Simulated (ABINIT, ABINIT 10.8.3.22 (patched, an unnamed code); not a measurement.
# Quasiparticle gap of MgS (Niningerite) in ABINIT

Aim: the G0W0 gap of MgS (Niningerite) on LDA, step by step.

Program: ABINIT 10.8.3.22 (patched build). Level of theory: LDA and many-body steps on it, plane waves. Results are calculated unless marked as measured.

Report form: the programs' logs are mostly left out.

## 1. Starting point

The structure is cubic, space group Fm-3m (No. 225). The conventional cell has a = 5.203 Å, b = 5.203 Å, c = 5.203 Å, α = 90.00°, β = 90.00°, γ = 90.00°. Nearest to Mg lie 6 S at 2.60 Å. Nearest to S lie 6 Mg at 2.60 Å. Farther neighbours and most contacts between anions are not listed.

The cell and positions come from the Crystallography Open Database and are kept as given unless a step says otherwise.

## 2. Ground state

This step: ABINIT 10.8.3.22 (patched build); DFT, LDA, plane waves, norm-conserving pseudopotentials.

The ground-state density comes first.

The input, run.abi:

```
acell 3*1.0 Angstrom
rprim 
  0.000000000000 2.601650000000 2.601650000000
  2.601650000000 0.000000000000 2.601650000000
  2.601650000000 2.601650000000 0.000000000000
ntypat 2
znucl 12 16
natom 2
typat 1 2
xred 
  0.000000000000 0.000000000000 0.000000000000
  0.500000000000 0.500000000000 0.500000000000
pp_dirpath "pseudos"
pseudos "Mg.upf, S.upf"
ecut 38
ngkpt 6 6 6
nshiftk 1
shiftk 0 0 0
kptopt 1
chksymbreak 0
nband 13
occopt 1
tolvrs 1e-10
nstep 60
prtwf 0
optforces 0
optstress 0
indata_prefix "in"
outdata_prefix "out"
tmpdata_prefix "tmp"
```

Launch:

```console
$ abinit run.abi > log
```

Run time: 12 s. Hardware: 1 MPI rank of Arm Neoverse V2, shared host; peak memory 0.07 GiB.

This step gave:

```
total energy               : -1917.0051 eV
gap                        : 2.559 eV
k of the valence top       : 0, 0, 0
k of the conduction bottom : 0.5, 0.5, 0
least direct gap           : 3.476 eV
```

The gap is indirect, with the least direct gap 0.92 eV higher.

## 3. Bands along the symmetry lines

Levels along a band path, at the cheap level, show where the edges lie and whether the meshes to come will hold them.

The input, run.abi:

```
acell 3*1.0 Angstrom
rprim 
  0.000000000000 2.601650000000 2.601650000000
  2.601650000000 0.000000000000 2.601650000000
  2.601650000000 2.601650000000 0.000000000000
ntypat 2
znucl 12 16
natom 2
typat 1 2
xred 
  0.000000000000 0.000000000000 0.000000000000
  0.500000000000 0.500000000000 0.500000000000
pp_dirpath "pseudos"
pseudos "Mg.upf, S.upf"
ecut 38
iscf -2
irdden 1
kptopt 0
nkpt 50
kpt 
  0.00000000 0.00000000 0.00000000
  0.06250000 0.00000000 0.06250000
  0.12500000 0.00000000 0.12500000
  0.18750000 0.00000000 0.18750000
  0.25000000 0.00000000 0.25000000
  0.31250000 0.00000000 0.31250000
  0.37500000 0.00000000 0.37500000
  0.43750000 0.00000000 0.43750000
  0.50000000 0.00000000 0.50000000
  0.51562500 0.03125000 0.51562500
  0.53125000 0.06250000 0.53125000
  0.54687500 0.09375000 0.54687500
  0.56250000 0.12500000 0.56250000
  0.57812500 0.15625000 0.57812500
  0.59375000 0.18750000 0.59375000
  0.60937500 0.21875000 0.60937500
  0.62500000 0.25000000 0.62500000
  0.37500000 0.37500000 0.75000000
  0.32812500 0.32812500 0.65625000
  0.28125000 0.28125000 0.56250000
  0.23437500 0.23437500 0.46875000
  0.18750000 0.18750000 0.37500000
  0.14062500 0.14062500 0.28125000
  0.09375000 0.09375000 0.18750000
  0.04687500 0.04687500 0.09375000
  0.00000000 0.00000000 0.00000000
  0.06250000 0.06250000 0.06250000
  0.12500000 0.12500000 0.12500000
  0.18750000 0.18750000 0.18750000
  0.25000000 0.25000000 0.25000000
  0.31250000 0.31250000 0.31250000
  0.37500000 0.37500000 0.37500000
  0.43750000 0.43750000 0.43750000
  0.50000000 0.50000000 0.50000000
  0.50000000 0.46875000 0.53125000
  0.50000000 0.43750000 0.56250000
  0.50000000 0.40625000 0.59375000
  0.50000000 0.37500000 0.62500000
  0.50000000 0.34375000 0.65625000
  0.50000000 0.31250000 0.68750000
  0.50000000 0.28125000 0.71875000
  0.50000000 0.25000000 0.75000000
  0.50000000 0.21875000 0.71875000
  0.50000000 0.18750000 0.68750000
  0.50000000 0.15625000 0.65625000
  0.50000000 0.12500000 0.62500000
  0.50000000 0.09375000 0.59375000
  0.50000000 0.06250000 0.56250000
  0.50000000 0.03125000 0.53125000
  0.50000000 0.00000000 0.50000000
istwfk *1
nband 15
nbdbuf 2
tolwfr 1e-08
nstep 40
prtwf 0
prtvol 0
indata_prefix "in"
outdata_prefix "out"
tmpdata_prefix "tmp"
```

Launch:

```console
$ abinit run.abi > log
```

Wall time 19 s (1 MPI rank); peak memory 0.09 GiB.

Numbers from this step:

```
gap                        : 2.559 eV
k of the valence top       : 0, 0, 0
k of the conduction bottom : 0.5, 0, 0.5
least direct gap           : 3.476 eV
```

The gap is 2.559 eV, as in the run before at this level.

The electronic bands at the labelled points (eV, zero at the top of the highest filled band; v1 is the highest filled band, c1 the lowest empty one):

| point | v4 | v3 | v2 | v1 | c1 | c2 | c3 | c4 |
| --- | --- | --- | --- | --- | --- | --- | --- | --- |
| Γ | -12.65 | 0.00 | 0.00 | 0.00 | 3.48 | 7.83 | 7.83 | 7.83 |
| halfway | -11.90 | -2.59 | -0.98 | -0.98 | 4.80 | 5.50 | 8.02 | 10.02 |
| X | -10.94 | -4.24 | -1.70 | -1.70 | 2.56 | 4.27 | 11.79 | 12.65 |
| halfway | -10.93 | -4.11 | -2.28 | -1.62 | 3.01 | 4.91 | 11.02 | 11.15 |
| U | -10.94 | -3.74 | -3.24 | -1.37 | 3.71 | 6.57 | 9.51 | 9.92 |
| jump to K | -10.94 | -3.74 | -3.24 | -1.37 | 3.71 | 6.57 | 9.51 | 9.92 |
| halfway | -11.83 | -3.09 | -1.51 | -0.30 | 6.00 | 7.10 | 7.18 | 7.72 |
| Γ | -12.65 | 0.00 | 0.00 | 0.00 | 3.48 | 7.83 | 7.83 | 7.83 |
| halfway | -12.08 | -2.86 | -0.32 | -0.32 | 4.77 | 7.66 | 7.66 | 8.13 |
| L | -11.31 | -4.90 | -0.59 | -0.59 | 4.37 | 6.73 | 6.73 | 9.85 |
| halfway | -11.12 | -4.37 | -2.16 | -1.16 | 5.39 | 5.94 | 8.24 | 9.26 |
| W | -10.90 | -3.27 | -3.27 | -2.41 | 5.08 | 7.83 | 7.83 | 7.85 |
| halfway | -10.92 | -3.99 | -2.28 | -2.10 | 3.60 | 5.37 | 9.89 | 10.47 |
| X | -10.94 | -4.24 | -1.70 | -1.70 | 2.56 | 4.27 | 11.79 | 12.65 |

## 4. Empty states on the mesh, 4×4×4 mesh, 123 bands

The sums over transitions need many empty states on a uniform mesh; this step solves for them.

The input, run.abi:

```
acell 3*1.0 Angstrom
rprim 
  0.000000000000 2.601650000000 2.601650000000
  2.601650000000 0.000000000000 2.601650000000
  2.601650000000 2.601650000000 0.000000000000
ntypat 2
znucl 12 16
natom 2
typat 1 2
xred 
  0.000000000000 0.000000000000 0.000000000000
  0.500000000000 0.500000000000 0.500000000000
pp_dirpath "pseudos"
pseudos "Mg.upf, S.upf"
ecut 38
ngkpt 4 4 4
nshiftk 1
shiftk 0 0 0
kptopt 1
chksymbreak 0
iscf -2
irdden 1
istwfk *1
nband 123
nbdbuf 10
tolwfr 1e-09
nstep 60
prtvol 0
indata_prefix "in"
outdata_prefix "out"
tmpdata_prefix "tmp"
```

Launch:

```console
$ abinit run.abi > log
```

The job ended after 46 s (1 MPI rank; peak memory 0.1 GiB).

This step gave:

```
gap                                                           : 2.559 eV
k of the valence top                                          : 0, 0, 0
k of the conduction bottom                                    : 0.5, 0.5, 0
least direct gap                                              : 3.476 eV
k points computed                                             : 8
lowest point of the top converged band, above the valence top : 105.9271 eV
```

On this mesh the gap is 2.559 eV.

## 5. Screening, 4×4×4 mesh, 113 bands, screening to 217.7 eV

The RPA dielectric matrix is built and inverted for each q.

This step: RPA screening on LDA, plane waves, norm-conserving pseudopotentials.

run.abi: that of step 4 with these lines changed.

```diff
@@ -20,10 +20,11 @@
 chksymbreak 0
-iscf -2
-irdden 1
 istwfk *1
-nband 123
-nbdbuf 10
-tolwfr 1e-09
-nstep 60
-prtvol 0
+occopt 1
+irdwfk 1
+optdriver 3
+nband 113
+ecuteps 8
+inclvkb 2
+awtr 1
+symchi 1
 indata_prefix "in"
```

Launch:

```console
$ abinit run.abi > log
```

Wall time 50 s (1 MPI rank); peak memory 0.38 GiB.

Numbers from this step:

```
ε∞ with local fields, on this mesh, along the program's q direction : 6.543
the same without local fields                                       : 7.524
plasma frequency                                                    : 25.03 eV
plane waves in the screening matrix                                 : 259
```

Local fields lower ε∞ by 13 %. On a Γ-centred mesh this coarse the value itself is usually too large, while a short band sum pulls it down.

## 6. Self-energy, 4×4×4 mesh, 113 bands, screening to 217.7 eV

The self-energy is evaluated for the states that the input lists, and the levels follow from it, in one-shot runs by the linearised quasiparticle equation.

This step: G0W0 on LDA, plane waves, norm-conserving pseudopotentials.

run.abi: that of step 5 with these lines changed.

```diff
@@ -23,8 +23,17 @@
 irdwfk 1
-optdriver 3
+optdriver 4
 nband 113
+gwcalctyp 0
+ecutsigx 38
+symsigma 1
+nkptgw 2
+kptgw 
+  0.0000000000 0.0000000000 0.0000000000
+  0.5000000000 0.5000000000 0.0000000000
+bdgw 
+  6 12
+  7 10
 ecuteps 8
-inclvkb 2
-awtr 1
-symchi 1
+irdscr 1
+ppmodel 1
 indata_prefix "in"
```

Launch:

```console
$ abinit run.abi > log
```

Elapsed: 33 s, on 1 MPI rank; peak memory 0.41 GiB.

This step gave:

```yaml
g0w0_gap_on_the_points_computed: 4.385 eV
starting_gap_on_the_mesh: 2.559 eV
k_of_the_valence_top: 0, 0, 0
k_of_the_conduction_bottom: 0.5, 0.5, 0
z_at_the_valence_top: 0.781
z_at_the_conduction_bottom: 0.816
least_direct_g0w0_gap_on_the_computed_points: 5.149 eV
```

The gap on the mesh goes from 2.56 eV to 4.38 eV, a correction of +1.83 eV.

Limits: finite bands, cutoff and mesh; coarse k mesh. v1 is the top filled band, c1 the lowest empty one. Levels before and after the correction, in eV, zero at the valence-band top of each column:

|  | conduction bottom | valence top |
| --- | --- | --- |
| Kohn-Sham | 2.56 | 0.00 |
| G0W0 | 4.38 | 0.00 |

|  | level | energy (eV) |
| --- | --- | --- |
| Kohn-Sham | Γ v3-v1 | 0.000 |
| Kohn-Sham | Γ c1 | 3.476 |
| Kohn-Sham | Γ c2-c4 | 7.833 |
| Kohn-Sham | (0.5 0.5 0) v2-v1 | -1.702 |
| Kohn-Sham | (0.5 0.5 0) c1 | 2.559 |
| Kohn-Sham | (0.5 0.5 0) c2 | 4.268 |
| G0W0 | Γ v3-v1 | 0.000 |
| G0W0 | Γ c1 | 5.149 |
| G0W0 | Γ c2-c4 | 9.645 |
| G0W0 | (0.5 0.5 0) v2-v1 | -1.732 |
| G0W0 | (0.5 0.5 0) c1 | 4.385 |
| G0W0 | (0.5 0.5 0) c2 | 5.917 |

## 7. Where the time went

Times are wall times on 1 MPI rank of Arm Neoverse V2, shared host, good to a factor of about two.

| step | time | share | memory (GiB) |
| --- | --- | --- | --- |
| ground state | 12 s | 7 % | 0.07 |
| bands along the symmetry lines | 19 s | 12 % | 0.09 |
| empty states on the mesh | 46 s | 29 % | 0.1 |
| screening | 50 s | 31 % | 0.38 |
| self-energy | 33 s | 21 % | 0.41 |

## 8. Results

```
LDA gap              : 2.56 eV, indirect
G0W0 gap on the mesh : 4.38 eV
GW settings          : 4×4×4 mesh, 113 bands, screening to 217.7 eV, Godby-Needs plasmon pole
known limits         : not at the basis limit; coarse k mesh
```

G0W0 moves the gap on the mesh from 2.56 eV to 4.38 eV (+1.83 eV), with Z of 0.78 and 0.82 at the edges. Local fields lower the RPA ε∞ on this mesh from 7.52 to 6.54; a Γ-centred mesh this coarse tends to raise both, most where the direct gap is narrow, while a short band sum lowers them. Only 2 of the mesh's irreducible points were corrected, so a valley elsewhere could overtake. Bands and cutoff are finite, so the gap is not at the basis limit. The miss can reach some tenths of an eV and take either sign; the mesh is an error of its own. In the G0W0 run levels were corrected at 2 k points alone, so a gap called «on the mesh» is the least over those, and an edge elsewhere would be missed. The 4×4×4 mesh is coarse for this cell, which bears on the long-range parts of exchange and screening.

[Paths, hosts, dates, memory and timing lines, banners, echoed tables and standing remarks are left out of the program output.]

[Logs are printed without paths, hosts, clocks, repeated set-up lines and the standing remarks that a program may print on its own settings, such as how far it seeks lower states.]

[Runs of the session that timed out or met a known fault of the program may be left out.]

[Hosts, paths, dates, database ids (printed as entryN), source tags and the programs' standing remarks are cut or masked in the printed files.]

[G0W0 gaps are taken among the corrected bands and points alone; a level outside them can change the order at an edge.]

[Where the unnamed code stands beside ABINIT at settings called matched, ABINIT's density can come from a denser mesh and the files from another edition; pairs whose starting gaps differed by over 0.03 eV were left out, so agreement reads better than it is.]
